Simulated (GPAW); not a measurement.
Entries from a set of simulations; values are calculated unless marked as measured.

### A 8-layer slab of Ca(100): simulated STM images

The cell holds 8 atoms: 8 Ca. Cell: a = 3.946 Å, b = 3.946 Å, c = 33.530 Å, α = 90.0°, β = 90.0°, γ = 90.0°. Vacuum lies along c.

| Property | Result |
| --- | --- |
| method | GPAW, PAW setups; slab in vacuum (and 1 further level or step) |
| program | GPAW 26.7.0 |
| settings of one run | mode pw, cutoff 400 eV, PBE, k mesh (8, 8), fermi-dirac smearing, smearing width 0.1 eV, nbands 160, dipole on, probe 4.8 Å, height 4 Å, STM (-1, 1) V |
| cost | 2 runs, 76 min in all on 1 thread of Intel Xeon Platinum 8488C (Sapphire Rapids), shared host (the runs of this entry) |
| notes | The images are of Tersoff-Hamann type: an s-wave tip, no tip-sample forces, heights closer than in a microscope. The in-plane lattice was kept as typed, which isn’t the functional’s own and leaves some strain; spin-orbit coupling and temperature are left out. |
| work function, upper and lower face | 2.772 and 2.787 eV |
| dipole along the normal | 0.00126 e Å |
| corrugation at -1 V | 0.00622 Å |
| corrugation at 1 V | 0.00638 Å |

In GPAW's constant-current maps the tip height varies by under 0.05 Å at every bias shown (0.0064 Å at most), which is near the numerical ripple of the maps: an s-wave tip would see an almost flat surface. Negative sample bias images filled states, positive bias empty ones. The measured value for polycrystalline Ca, which weights the faces of low work function, is 2.87 eV (as compiled in "Anisotropic work function of elemental crystals", 2019, arxiv:1902.07811); the relaxed upper face lies 0.098 eV under it with PBE. Measured work functions scatter by a tenth of an eV or more between methods.

[Hosts, paths, dates, database ids (printed as entryN), source tags and the programs' standing remarks are cut or masked in the printed files.]
